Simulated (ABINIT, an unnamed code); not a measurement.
# GeS (Pnma): G0W0 on several meshes in ABINIT, part 2 of 2

Wanted: mesh dependence of G0W0 for GeS (Pnma).

ABINIT 10.8.3; PBE and many-body steps on it, plane waves. Known limits of the many-body steps: not at the basis limit; no spin-orbit coupling; coarse k mesh.

So far. Step 4 (1×4×4): The gap on the mesh goes from 1.13 eV to 1.71 eV, a correction of +0.58 eV. Step 5 (Empty states on the mesh, 1×2×2 mesh, 121 bands): On this mesh the gap is 1.130 eV.

## 7. 1×2×2

This step: G0W0 on PBE, plane waves, norm-conserving pseudopotentials.

Input file run.abi:

```
acell 3*1.0 Angstrom
rprim 
  10.481000000000 0.000000000000 0.000000000000
  0.000000000000 3.646000000000 0.000000000000
  0.000000000000 0.000000000000 4.299000000000
ntypat 2
znucl 32 16
natom 8
typat 1 1 1 1 2 2 2 2
xred 
  0.122100000000 0.250000000000 0.127700000000
  0.377900000000 0.750000000000 0.627700000000
  0.622100000000 0.250000000000 0.372300000000
  0.877900000000 0.750000000000 0.872300000000
  0.849500000000 0.250000000000 0.502300000000
  0.650500000000 0.750000000000 0.002300000000
  0.349500000000 0.250000000000 0.997700000000
  0.150500000000 0.750000000000 0.497700000000
pp_dirpath "pseudos"
pseudos "Ge.upf, S.upf"
ecut 56
ngkpt 1 2 2
nshiftk 1
shiftk 0 0 0
kptopt 1
chksymbreak 0
istwfk *1
occopt 1
irdwfk 1
optdriver 4
nband 111
gwcalctyp 0
ecutsigx 56
symsigma 1
nkptgw 1
kptgw 
  0.0000000000 0.0000000000 0.0000000000
bdgw 
  55 58
ecuteps 4.2
irdscr 1
ppmodel 1
indata_prefix "in"
outdata_prefix "out"
tmpdata_prefix "tmp"
```

The run is started by

```
OMP_NUM_THREADS=1 mpirun -n 8 abinit run.abi > log
```

Numbers of over 12 decimals in the logs are rounded to 6 here.

The log of the run:

```text
.Version 10.8.3 of ABINIT. v10.8.2 released Aug 2026.

 Symmetries : space group Pn m a (# 62); Bravais oP (primitive ortho.)
[... echo of the input left out ...]
== DATASET  1 ==================================================================
-   mpi_nproc: 8, omp_nthreads: 1 (-1 if OMP is not activated)

--- !DatasetInfo
iteration_state: {dtset: 1, }
dimensions: {natom: 8, nkpt: 4, mband: 111, nsppol: 1, nspinor: 1, nspden: 1, mpw: 22228, }
cutoff_energies: {ecut:  56.0, pawecutdg:  -1.0, }
electrons: {nelect:   1.12000000E+02, charge:   0.00000000E+00, occopt:   1.00000000E+00, tsmear:   1.00000000E-02, }

 SIGMA: Calculation of the GW corrections

 Based on a program developped by R.W. Godby, V. Olevano, G. Onida, and L. Reining.
 Incorporated in ABINIT by V. Olevano, G.-M. Rignanese, and M. Torrent.
.Using double precision arithmetic ; gwpc =  8

[... cell and pseudopotentials left out ...]
--------------------------------------------------------------------------------

 ==== K-mesh for the wavefunctions ====
 Number of points in the irreducible wedge :     4
[... list of points left out ...]
 Together with  8 symmetry operations and time-reversal symmetry
 yields     4 points in the full Brillouin Zone.

 ==== Q-mesh for screening function ====
 Number of points in the irreducible wedge :     4
[... list of points left out ...]
 Together with  8 symmetry operations and time-reversal symmetry
 yields     4 points in the full Brillouin Zone.

 vcoul_init : cutoff-mode = AUXILIARY_FUNCTION
 q-points for optical limit:   1
     1)      0.000010    0.000020    0.000030
 setmesh: FFT mesh size selected  =   144x   50x   60
          total number of points  =       432000

 Number of electrons calculated from density =  112.0000; Expected =  112.0000
[...]
number of k-points in IBZ                           4
 number of q-points in IBZ                           4
 number of symmetry operations                       8
 number of k-points in BZ                            4
 number of q-points in BZ                            4
 number of frequencies for dSigma/dE                 9
 frequency step for dSigma/dE [eV]                0.25
 number of omega for Sigma on real axis              0
 max omega for Sigma on real axis  [eV]           0.00
 zcut for avoiding poles [eV]                     0.10

 EPSILON^-1 parameters (SCR file):
 dimension of the eps^-1 matrix on file            455
 dimension of the eps^-1 matrix used               455
 number of plane-waves for wavefunctions         22179
 number of bands                                   111
 number of q-points in IBZ                           4
 number of frequencies                               2
 number of real frequencies                          1
 number of imag frequencies                          1

 matrix elements of self-energy operator (all in [eV])

 Perturbative Calculation

--- !SelfEnergy_ee
iteration_state: {dtset: 1, }
kpoint     : [   0.000,    0.000,    0.000, ]
spin       : 1
KS_gap     :    1.130
QP_gap     :    1.626
Delta_QP_KS:    0.496
data: !SigmaeeData |
     Band     E0 <VxcDFT>   SigX SigC(E0)      Z dSigC/dE  Sig(E)    E-E0       E
       55   4.585 -12.826 -15.426   2.778   0.770  -0.298 -12.689   0.137   4.722
       56   5.425 -13.496 -15.638   2.501   0.772  -0.296 -13.219   0.277   5.702
       57   6.555 -11.373  -7.283  -3.117   0.794  -0.260 -10.600   0.773   7.328
       58   8.006 -11.092  -6.673  -3.452   0.789  -0.267 -10.329   0.763   8.769

== END DATASET(S) ==============================================================
================================================================================

 -outvars: echo values of variables after computation  --------
           etotal      0.0000000000E+00
            nband         111
             nkpt           4
          spgroup          62
 [... the other variables as echoed above ...]

 Calculation completed.
```

Hardware: 8 MPI ranks of AMD EPYC 9R45, shared host.

Numbers from this step:

| Quantity | Value |
| --- | --- |
| G0W0 gap on the points computed | 1.626 eV |
| starting gap on the mesh | 1.130 eV |
| k of the valence top | 0, 0, 0 |
| k of the conduction bottom | 0, 0, 0 |
| Z at the valence top | 0.772 |
| Z at the conduction bottom | 0.794 |
| least direct G0W0 gap on the computed points | 1.626 eV |

Against G0W0 in ABINIT (1×4×4 mesh, 111 bands, screening to 114.3 eV, Godby-Needs plasmon pole), the gap moves by −0.082 eV.

## 8. Empty states on the mesh, 2×4×4 mesh, 121 bands

This step: DFT, PBE, plane waves, norm-conserving pseudopotentials.

run.abi, as its differences from that of step 7:

```diff
@@ -21,3 +21,3 @@
 ecut 56
-ngkpt 1 2 2
+ngkpt 2 4 4
 nshiftk 1
@@ -26,18 +26,10 @@
 chksymbreak 0
+iscf -2
+irdden 1
 istwfk *1
-occopt 1
-irdwfk 1
-optdriver 4
-nband 111
-gwcalctyp 0
-ecutsigx 56
-symsigma 1
-nkptgw 1
-kptgw 
-  0.0000000000 0.0000000000 0.0000000000
-bdgw 
-  55 58
-ecuteps 4.2
-irdscr 1
-ppmodel 1
+nband 121
+nbdbuf 10
+tolwfr 1e-09
+nstep 60
+prtvol 0
 indata_prefix "in"
```

The log of the run:

```text
.Version 10.8.3 of ABINIT. v10.8.2 released Aug 2026.

 Symmetries : space group Pn m a (# 62); Bravais oP (primitive ortho.)
[... echo of the input left out ...]
== DATASET  1 ==================================================================
-   mpi_nproc: 8, omp_nthreads: 1 (-1 if OMP is not activated)

--- !DatasetInfo
iteration_state: {dtset: 1, }
dimensions: {natom: 8, nkpt: 18, mband: 121, nsppol: 1, nspinor: 1, nspden: 1, mpw: 22228, }
cutoff_energies: {ecut:  56.0, pawecutdg:  -1.0, }
[...]
0.93557    0.94456    0.95287    0.97536    0.99115    0.99218    1.00985    1.01336
   1.02326    1.02892    1.03743    1.04950    1.05323    1.07836    1.10152    1.10734
   1.13166
 prteigrs : prtvol=0 or 1, do not print more k-points.

== END DATASET(S) ==============================================================
================================================================================

 -outvars: echo values of variables after computation  --------
            nband         121
             nkpt          18
          spgroup          62
 [... the other variables as echoed above ...]

 Calculation completed.
```

This step gave:

```
gap                                                           : 1.130 eV
k of the valence top                                          : 0, 0, 0
k of the conduction bottom                                    : 0, 0, 0
least direct gap                                              : 1.130 eV
k points computed                                             : 18
lowest point of the top converged band, above the valence top : 20.93 eV
```

On this mesh the gap is 1.130 eV.

## 9. Screening, 2×4×4 mesh, 111 bands, screening to 114.3 eV

This step: RPA screening on PBE, plane waves, norm-conserving pseudopotentials.

run.abi, as its differences from that of step 8:

```diff
@@ -26,10 +26,11 @@
 chksymbreak 0
-iscf -2
-irdden 1
 istwfk *1
-nband 121
-nbdbuf 10
-tolwfr 1e-09
-nstep 60
-prtvol 0
+occopt 1
+irdwfk 1
+optdriver 3
+nband 111
+ecuteps 4.2
+inclvkb 2
+awtr 1
+symchi 1
 indata_prefix "in"
```

The log of the run:

```text
.Version 10.8.3 of ABINIT. v10.8.2 released Aug 2026.

 Symmetries : space group Pn m a (# 62); Bravais oP (primitive ortho.)
[... echo of the input left out ...]
== DATASET  1 ==================================================================
-   mpi_nproc: 8, omp_nthreads: 1 (-1 if OMP is not activated)

--- !DatasetInfo
iteration_state: {dtset: 1, }
dimensions: {natom: 8, nkpt: 18, mband: 111, nsppol: 1, nspinor: 1, nspden: 1, mpw: 22228, }
cutoff_energies: {ecut:  56.0, pawecutdg:  -1.0, }
[...]
--------------------------------------------------------------------------------
[... chi0 elements left out ...]
 For q-point:  0.000010 0.000020 0.000030
  dielectric constant =  11.1989
  dielectric constant without local fields =  12.9952

  Average fulfillment of the sum rule on Im[epsilon] for q-point    1 :     25.01  [%]
[... wings left out ...]
  q-point number  2        q = ( 0.500000, 0.000000, 0.000000) [r.l.u.]
--------------------------------------------------------------------------------
[... chi0 elements left out ...]
  Average fulfillment of the sum rule on Im[epsilon] for q-point    2 :     30.65  [%]

 [... 16 further q-points ...]
```

This step gave:

```
ε∞ with local fields, on this mesh, along the program's q direction : 11.20
the same without local fields                                       : 13.00
plasma frequency                                                    : 30.66 eV
plane waves in the screening matrix                                 : 455
```

## 10. 2×4×4

This step: G0W0 on PBE, plane waves, norm-conserving pseudopotentials.

run.abi, as its differences from that of step 9:

```diff
@@ -29,8 +29,15 @@
 irdwfk 1
-optdriver 3
+optdriver 4
 nband 111
+gwcalctyp 0
+ecutsigx 56
+symsigma 1
+nkptgw 1
+kptgw 
+  0.0000000000 0.0000000000 0.0000000000
+bdgw 
+  55 58
 ecuteps 4.2
-inclvkb 2
-awtr 1
-symchi 1
+irdscr 1
+ppmodel 1
 indata_prefix "in"
```

The log of the run:

```text
.Version 10.8.3 of ABINIT. v10.8.2 released Aug 2026.

 Symmetries : space group Pn m a (# 62); Bravais oP (primitive ortho.)
[... echo of the input left out ...]
== DATASET  1 ==================================================================
-   mpi_nproc: 8, omp_nthreads: 1 (-1 if OMP is not activated)

--- !DatasetInfo
iteration_state: {dtset: 1, }
dimensions: {natom: 8, nkpt: 18, mband: 111, nsppol: 1, nspinor: 1, nspden: 1, mpw: 22228, }
cutoff_energies: {ecut:  56.0, pawecutdg:  -1.0, }
[...]
56   5.425 -13.476 -14.986   1.984   0.781  -0.281 -13.106   0.370   5.795
       57   6.555 -11.402  -7.771  -2.524   0.804  -0.243 -10.511   0.891   7.446
       58   8.006 -11.104  -6.941  -3.011   0.801  -0.249 -10.181   0.923   8.929

== END DATASET(S) ==============================================================
================================================================================

 -outvars: echo values of variables after computation  --------
           etotal      0.0000000000E+00
            nband         111
             nkpt          18
          spgroup          62
 [... the other variables as echoed above ...]

 Calculation completed.
```

This step gave:

```yaml
g0w0_gap_on_the_points_computed: 1.651 eV
starting_gap_on_the_mesh: 1.130 eV
k_of_the_valence_top: 0, 0, 0
k_of_the_conduction_bottom: 0, 0, 0
least_direct_g0w0_gap_on_the_computed_points: 1.651 eV
```

Against G0W0 in ABINIT (1×4×4 mesh, 111 bands, screening to 114.3 eV, Godby-Needs plasmon pole), the gap moves by −0.057 eV.

## 11. Side by side

```
  run   mesh  bands  screening cutoff (eV)  DFT gap (eV)  gap on the mesh (eV)  direct (eV)  ε∞ used
1×4×4  1×4×4    111                  114.3         1.130                 1.708        1.708    11.76
1×2×2  1×2×2    111                  114.3         1.130                 1.626        1.626    12.81
2×4×4  2×4×4    111                  114.3         1.130                 1.651        1.651    11.20
```

## 12. Outcome

```yaml
1x4x4: 1.708 eV
1x2x2: 1.626 eV
2x4x4: 1.651 eV
known_limits: not at the basis limit; no spin-orbit coupling; coarse k mesh
```

**Reading.** 1×2×2: −0.082 eV against 1×4×4. 2×4×4: −0.057 eV against 1×4×4. Bands and cutoff are finite, so the gap is not at the basis limit. The miss can reach some tenths of an eV and take either sign; the mesh is an error of its own. In the G0W0 runs levels were corrected at 1 k point alone, so a gap called «on the mesh» is the least over those, and an edge elsewhere would be missed. The 1×4×4 mesh is coarse for this cell, which bears on the long-range parts of exchange and screening. The many-body steps are scalar-relativistic: spin-orbit coupling is not in them.

[Paths, hosts, dates, memory and timing lines, banners, echoed tables and standing remarks are left out of the program output.]

[Logs are printed without paths, hosts, clocks, repeated set-up lines and the standing remarks that a program may print on its own settings, such as how far it seeks lower states.]

[Runs of the session that timed out or met a known fault of the program may be left out.]

[Hosts, paths, dates, database ids (printed as entryN), source tags and the programs' standing remarks are cut or masked in the printed files.]

[G0W0 gaps are taken among the corrected bands and points alone; a level outside them can change the order at an edge.]

[Where the unnamed code stands beside ABINIT at settings called matched, ABINIT's density can come from a denser mesh and the files from another edition; pairs whose starting gaps differed by over 0.03 eV were left out, so agreement reads better than it is.]
